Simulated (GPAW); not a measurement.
## How the form of the self-energy moves the gap of PbI2 (P-3m1)

How much does the gap of PbI2 (P-3m1) depend on the approximation to the self-energy?

Method: PBE and many-body steps on it, plane waves, in GPAW 26.7.0.

### Step 1. Starting point

The structure is trigonal, space group P-3m1 (No. 164). Conventional cell: a = 4.555 Å, b = 4.555 Å, c = 6.977 Å, α = 90.00°, β = 90.00°, γ = 120.00°. Nearest to Pb lie 6 I at 3.21 Å. Nearest to I lie 3 Pb at 3.21 Å. Farther neighbours and most contacts between anions are not listed.

Structure file:

```xyz
3
Lattice="4.5550 0.0000 0.0000 -2.2775 3.9447 0.0000 0.0000 0.0000 6.9770" Properties=species:S:1:pos:R:3 pbc="T T T"
Pb    0.0000    0.0000    0.0000
I     0.0000    2.6298    1.8489
I     2.2775    1.3149    5.1281
```

The cell and positions come from the Crystallography Open Database and are kept as given unless a step says otherwise. Spin-orbit coupling is left out unless a step names it.

### Step 2. Empty states on the mesh, 3×3×2 mesh, 159 bands

This step: GPAW 26.7.0; DFT, PBE, plane waves, PAW.

The sums over transitions need many empty states on a uniform mesh; this step solves for them.

run.py reads:

```python
import json
import numpy as np
from gpaw.mpi import world
from gpaw import GPAW

calc = GPAW('gs.gpw').fixed_density(kpts={'size': (3, 3, 2), 'gamma': True},
    nbands=185,
    convergence={'bands': 159},
    txt='nscf.txt')
calc.write('full.gpw', mode='all')
res = {}
kpts = calc.get_ibz_k_points()
res['kpts'] = kpts
res['eigenvalues'] = [calc.get_eigenvalues(kpt=k) for k in range(len(kpts))]
res['n_electrons'] = calc.get_number_of_electrons()

if world.rank == 0:
    with open('result.json', 'w') as f:
        json.dump(res, f, default=lambda x: x.tolist())
```

On the command line:

```
$ mpirun -n 4 gpaw python run.py
```

Numbers of over 12 decimals in the logs are rounded to 6 here.

What it wrote:

```text
Diagonalizing LCAO Hamiltonian
Converting LCAO to pw mode
convergence criteria:
- Maximum integral of absolute [eigenst]ate change: 4e-08 eV^2 / valence electron
maximum number of iterations: 100

SCF iterations
|iter     |     time |      energy | eigst |  dens |
|iter:   1|  |             | +4.20 |       |
|iter:   2|  |             | +2.99 |       |
|iter:   3|  |             | +1.90 |       |
[...]
|iter:  15|  |             | -7.06 |       |
|iter:  16|  |             | -7.33 |       |
|iter:  17|  |             | -7.64c|       |
SCF steps: 17
  __  _  _
 | _ |_)|_||  |
 |__||  | ||/\| - 26.7.0

Input parameters:
  mode=PW(ecut=450.000000),
  convergence={'bands': 159},
  gpts=array([24, 24, 35]),
  kpts=MonkhorstPack(size=(3, 3, 2), gamma=True),
  maxiter=100,
  nbands=185,
  occupations=Occupations(name='fermi-dirac', width=0.001, fixmagmom=False),
  parallel={},
  xc=XC(name='PBE')
# Writing to full.gpw (mode='all')
  [... matrices ...]

timing:  # [seconds]
  Total: 0.057  # ━━━━━━━━━━━━━━━━━━━━━━━━━━━━━━━━━━━━━━━━━━━━━━━━━━━━━━━━━━━
```

The job ended after 35 s (4 MPI ranks of Arm Neoverse V1, shared host; peak memory 0.76 GiB; 2.3 min of CPU time).

This step gave:

| Quantity | Value |
| --- | --- |
| gap | 2.196 eV |
| k of the valence top | 0, 0, 0.5 |
| k of the conduction bottom | 0, 0, 0.5 |
| least direct gap | 2.196 eV |
| k points computed | 6 |
| lowest point of the top converged band, above the valence top | 58.2542 eV |

On this mesh the gap is 2.196 eV.

### Step 3. G0W0, Godby-Needs plasmon pole

G0W0 replaces the xc potential by the self-energy, built once from these orbitals. Only a window of levels is corrected, while the sums run over the empty bands that the input names.

This step: G0W0 with a vertex from the rALDA kernel on PBE, plane waves, PAW.

run.py reads:

```python
import json
import numpy as np
from gpaw.mpi import world
from gpaw.response.g0w0 import G0W0

gw = G0W0('full.gpw',
    filename='gw',
    kpts=[0, 1],
    bands=(12, 16),
    ecut=65,
    nbands=149,
    integrate_gamma='WS',
    ppa=True,
    xc='rALDA',
    fxc_mode=None,
    fxc_modes=['GWP', 'GWS', 'GWG'],
    do_GW_too=True)
gw.calculate()
res = {mode: {k: v for k, v in r.items() if k != 'sigma_eskwn'}
       for mode, r in gw.all_results.items()}

if world.rank == 0:
    with open('result.json', 'w') as f:
        json.dump(res, f, default=lambda x: x.tolist())
```

On the command line:

```
$ mpirun -n 4 gpaw python run.py
```

What it wrote:

```text
Using integrator: PointIntegrator
FrequencyGridDescriptor(from 0.000+0.000j to 0.000+27.211j eV, 2 points)
Nonperiodic BCs:  [False False False]
Using integrator: PointIntegrator
FrequencyGridDescriptor(from 0.000+0.000j to 0.000+27.211j eV, 2 points)
Nonperiodic BCs:  [False False False]
  ___  _ _ _
 |   || | | |
 | | || | | |
 |__ ||_____|
 |___|

BZ k-points: Symmetries present (total): 12

  [... matrices ...]
18 k-points: 3 x 3 x 2 Monkhorst-Pack grid + [0.000000,0.000000,1/4]
6 k-points in the irreducible part of the Brillouin zone
       k-points in crystal coordinates                weights
   0:     0.00000000    0.00000000    0.00000000          1/18
   1:     0.00000000    0.00000000    0.50000000          1/18
   2:     0.33333333    0.00000000    0.00000000          6/18
   3:     0.33333333    0.00000000    0.50000000          6/18
   4:     0.33333333    0.33333333    0.00000000          2/18
   5:     0.33333333    0.33333333    0.50000000          2/18

Distributing spins, k-points and bands (1 x 2 x 4) over 4 processes
Number of blocks: 1

Quasi particle states:
k-points (IBZ indices): [0, 1]
Band range: (12, 16)
  [... matrices ...]
Computational parameters:
Plane wave cut-off: 65 eV
Number of bands: 149
Coulomb cutoff: None
Broadening: 0.1 eV

fxc modes: GW, GWG, GWP, GWS
Kernel: rALDA
Using Godby-Needs plasmon-pole approximation:
  Fitting energy: i*E0, E0 = 1.000 Hartree
Summing all q:

Calculating screened Coulomb potential
No Coulomb truncation
FrequencyGridDescriptor(from 0.000+0.000j to 0.000+27.211j eV, 2 points)
Removing empty qpoint cache files...

Calculating chi0 body with:
    Ground state adapter containing:
    Number of spins: 1
    Number of kpoints: 18
    Number of irreducible kpoints: 6
    Number of completely occupied states: 14
    Number of partially occupied states: 14
    Occupied states memory: 4.306640625 M / cpu

    Linear response parametrization:
    q_c: [0.0, 0.0, 0.0]
    Number of frequency points: 2
    Planewave cutoff: 65.0
    Number of bands: 149
    Number of planewaves: 135
    Broadening (eta): 1e-06
    comm.size: 4
    kncomm.size: 4
    blockcomm.size: 1

    Memory estimate of potentially large arrays:
        chi0_wGG: 0.556183 M / cpu
Integrating chi0 body.

Symmetries of q_c:
    Direct symmetries (Uq -> q): 12
    Indirect symmetries (TUq -> q): 0
In total 12 allowed symmetries.

  [... matrices ...]
6 groups of equivalent kpoints. 66.666667% reduction.

Integral kind: response function
Integrating chi0 head and wings.

Symmetries of q_c:
    Direct symmetries (Uq -> q): 12
    Indirect symmetries (TUq -> q): 0
In total 12 allowed symmetries.

  [... matrices ...]
6 groups of equivalent kpoints. 66.666667% reduction.

Integral kind: response function wings
Calculating rALDA kernel at 65.0 eV cutoff
q point 0 complete
q point 1 complete
q point 2 complete
q point 3 complete
q point 4 complete
q point 5 complete

Calculating chi0 body with:
    Ground state adapter containing:
    Number of spins: 1
    Number of kpoints: 18
    Number of irreducible kpoints: 6
[... the further q-points ...]

Results:
f:      Occupation numbers
eps:     KS-eigenvalues [eV]
vxc:     KS vxc [eV]
exx:     Exact exchange [eV]
sigma:   Self-energies [eV]
dsigma:  Self-energy derivatives
Z:       Renormalization factors
qp:      QP-energies [eV]

k-point 0 (0): (0.000, 0.000, 0.000)                GWP
band       f     eps     vxc     exx   sigma  dsigma       Z      qp
                                                                  GWP
  12   1.000   1.761 -14.513 -17.404   2.127  -0.288   0.777   1.167
  13   1.000   1.986 -14.620 -17.272   2.022  -0.284   0.779   1.496
  14   0.000   5.152 -11.101  -7.430  -3.301  -0.244   0.804   5.450
  15   0.000   6.051 -12.349  -8.495  -3.314  -0.252   0.799   6.482
                                                                  GWS
  12   1.000   1.761 -14.513 -17.404   2.367  -0.250   0.800   1.342
  13   1.000   1.986 -14.620 -17.272   2.263  -0.252   0.799   1.675
[...]
GWG
[...]
GW
[...]
k-point 1 (1): (0.000, 0.000, 0.500)                GWP
band       f     eps     vxc     exx   sigma  dsigma       Z      qp
                                                                  GWP
[...]
GWS
[...]
GWG
[...]
GW
[...]
13   1.000   2.718 -15.313 -17.210   1.469  -0.255   0.797   2.377
  14   0.000   4.914 -10.973  -7.298  -3.190  -0.226   0.815   5.310
  15   0.000   5.860 -12.015  -8.253  -3.136  -0.235   0.810   6.368
```

Wall time 2.2 min (4 MPI ranks); peak memory 4.8 GiB; 8.9 min of CPU time.

Numbers from this step:

```
gap with the vertex in the polarisability    : 2.828 eV
gap with the vertex in the self-energy       : 3.135 eV
gap with the vertex in both                  : 3.050 eV
G0W0 gap on the points computed              : 2.933 eV
least direct G0W0 gap on the computed points : 2.933 eV
Z at the valence top                         : 0.7968
Z at the conduction bottom                   : 0.8155
starting gap on the mesh                     : 2.196 eV
k of the valence top                         : 0, 0, 0.5
k of the conduction bottom                   : 0, 0, 0.5
```

The gap on the mesh goes from 2.20 eV to 2.93 eV, a correction of +0.74 eV.

### Step 4. G0W0 with rALDA vertex

run.py: that of step 3 with these lines changed.

```diff
@@ -9,4 +9,4 @@
     bands=(12, 16),
-    ecut=65,
-    nbands=149,
+    ecut=39,
+    nbands=69,
     integrate_gamma='WS',
@@ -14,5 +14,3 @@
     xc='rALDA',
-    fxc_mode=None,
-    fxc_modes=['GWP', 'GWS', 'GWG'],
-    do_GW_too=True)
+    fxc_mode='GWG')
 gw.calculate()
```

On the command line:

```
$ mpirun -n 4 gpaw python run.py
```

What it wrote:

```text
Using integrator: PointIntegrator
FrequencyGridDescriptor(from 0.000+0.000j to 0.000+27.211j eV, 2 points)
Nonperiodic BCs:  [False False False]
Using integrator: PointIntegrator
FrequencyGridDescriptor(from 0.000+0.000j to 0.000+27.211j eV, 2 points)
Nonperiodic BCs:  [False False False]
  ___  _ _ _
 |   || | | |
 | | || | | |
 |__ ||_____|
 |___|

BZ k-points: Symmetries present (total): 12

  [... matrices ...]
18 k-points: 3 x 3 x 2 Monkhorst-Pack grid + [0.000000,0.000000,1/4]
6 k-points in the irreducible part of the Brillouin zone
       k-points in crystal coordinates                weights
   0:     0.00000000    0.00000000    0.00000000          1/18
   1:     0.00000000    0.00000000    0.50000000          1/18
   2:     0.33333333    0.00000000    0.00000000          6/18
   3:     0.33333333    0.00000000    0.50000000          6/18
   4:     0.33333333    0.33333333    0.00000000          2/18
   5:     0.33333333    0.33333333    0.50000000          2/18

Distributing spins, k-points and bands (1 x 2 x 4) over 4 processes
Number of blocks: 1

Quasi particle states:
k-points (IBZ indices): [0, 1]
Band range: (12, 16)
  [... matrices ...]
Computational parameters:
Plane wave cut-off: 39 eV
Number of bands: 69
Coulomb cutoff: None
Broadening: 0.1 eV

fxc modes: GWG
Kernel: rALDA
Using Godby-Needs plasmon-pole approximation:
  Fitting energy: i*E0, E0 = 1.000 Hartree
Summing all q:

Calculating screened Coulomb potential
No Coulomb truncation
FrequencyGridDescriptor(from 0.000+0.000j to 0.000+27.211j eV, 2 points)
Removing empty qpoint cache files...

Calculating chi0 body with:
    Ground state adapter containing:
    Number of spins: 1
    Number of kpoints: 18
    Number of irreducible kpoints: 6
    Number of completely occupied states: 14
[...]
Number of frequency points: 2
    Planewave cutoff: 39.0
    Number of bands: 69
    Number of planewaves: 73
    Broadening (eta): 1e-06
    comm.size: 4
    kncomm.size: 4
    blockcomm.size: 1

    Memory estimate of potentially large arrays:
        chi0_wGG: 0.162628 M / cpu
Integrating chi0 body.

Symmetries of q_c:
    Direct symmetries (Uq -> q): 12
    Indirect symmetries (TUq -> q): 0
In total 12 allowed symmetries.

  [... matrices ...]
6 groups of equivalent kpoints. 66.666667% reduction.

Integral kind: response function
Integrating chi0 head and wings.

Symmetries of q_c:
    Direct symmetries (Uq -> q): 12
    Indirect symmetries (TUq -> q): 0
In total 12 allowed symmetries.

  [... matrices ...]
6 groups of equivalent kpoints. 66.666667% reduction.

Integral kind: response function wings
Calculating rALDA kernel at 39.0 eV cutoff
q point 0 complete
q point 1 complete
q point 2 complete
q point 3 complete
q point 4 complete
q point 5 complete

Calculating chi0 body with:
    Ground state adapter containing:
    Number of spins: 1
    Number of kpoints: 18
    Number of irreducible kpoints: 6
[... the further q-points ...]

Results:
f:      Occupation numbers
eps:     KS-eigenvalues [eV]
vxc:     KS vxc [eV]
exx:     Exact exchange [eV]
sigma:   Self-energies [eV]
dsigma:  Self-energy derivatives
Z:       Renormalization factors
qp:      QP-energies [eV]

k-point 0 (0): (0.000, 0.000, 0.000)                GWG
band       f     eps     vxc     exx   sigma  dsigma       Z      qp
                                                                  GWG
  12   1.000   1.761 -14.513 -17.404   2.572  -0.254   0.797   1.507
  13   1.000   1.986 -14.620 -17.272   2.485  -0.256   0.796   1.853
  14   0.000   5.152 -11.101  -7.430  -2.665  -0.212   0.825   5.982
[...]
k-point 1 (1): (0.000, 0.000, 0.500)                GWG
band       f     eps     vxc     exx   sigma  dsigma       Z      qp
                                                                  GWG
[...]
14   0.000   4.914 -10.973  -7.298  -2.690  -0.208   0.827   5.729
  15   0.000   5.860 -12.015  -8.253  -2.595  -0.219   0.821   6.818
```

Wall time 36 s (4 MPI ranks); peak memory 2.4 GiB.

This step gave:

```
quasiparticle gap on the points computed              : 2.965 eV
least direct quasiparticle gap on the computed points : 2.965 eV
Z at the valence top                                  : 0.8073
Z at the conduction bottom                            : 0.8275
starting gap on the mesh                              : 2.196 eV
k of the valence top                                  : 0, 0, 0.5
k of the conduction bottom                            : 0, 0, 0.5
```

Against G0W0 in GPAW (3×3×2 mesh, 149 bands, screening to 65 eV, Godby-Needs plasmon pole), the gap moves by +0.031 eV.

### Step 5. The runs together

Times are wall times on 4 MPI ranks of Arm Neoverse V1, shared host, good to a factor of about two.

| run | mesh | bands | screening cutoff (eV) | DFT gap (eV) | gap on the mesh (eV) | direct (eV) | time |
| --- | --- | --- | --- | --- | --- | --- | --- |
| G0W0, Godby-Needs plasmon pole | 3×3×2 | 149 | 65 | 2.196 | 2.933 | 2.933 | 2.2 min |
| G0W0 with rALDA vertex | 3×3×2 | 69 | 39 | 2.196 | 2.965 | 2.965 | 36 s |

### Step 6. Outcome

| Property | Result |
| --- | --- |
| G0W0, Godby-Needs plasmon pole | 2.933 eV |
| G0W0 with rALDA vertex | 2.965 eV |
| known limits | not at the basis limit; no spin-orbit coupling; coarse k mesh |

**Reading.** G0W0 with rALDA vertex: +0.031 eV against G0W0, Godby-Needs plasmon pole, at other bands or cutoff, so not like for like. With the rALDA kernel as a vertex the gap is 2.83 eV (in the polarisability), 3.14 eV (in the self-energy) and 3.05 eV (in both), against 2.93 eV without. Bands and cutoff are finite, so the gap is not at the basis limit. The miss can reach some tenths of an eV and take either sign; the mesh is an error of its own. These stock PAW sets were not made for GW; the filled d or f shell of I lies in the frozen core, which bears on start and correction. In the G0W0 runs levels were corrected at 2 k points alone, so a gap called «on the mesh» is the least over those, and an edge elsewhere would be missed. The 3×3×2 mesh is coarse for this cell, which bears on the long-range parts of exchange and screening. Mesh or cutoff lie under what a gap needs, so these runs test behaviour and cost; their gaps are not to be quoted. Where an edge is built on 6p states of lead, bismuth or thallium, scalar-relativistic gaps usually stand too wide, by a few tenths to over one eV. The many-body steps are scalar-relativistic: spin-orbit coupling is not in them.

[Paths, hosts, dates, memory and timing lines, banners, echoed tables and standing remarks are left out of the program output.]

[Logs are printed without paths, hosts, clocks, repeated set-up lines and the standing remarks that a program may print on its own settings, such as how far it seeks lower states.]

[Runs of the session that timed out or met a known fault of the program may be left out.]

[Hosts, paths, dates, database ids (printed as entryN), source tags and the programs' standing remarks are cut or masked in the printed files.]
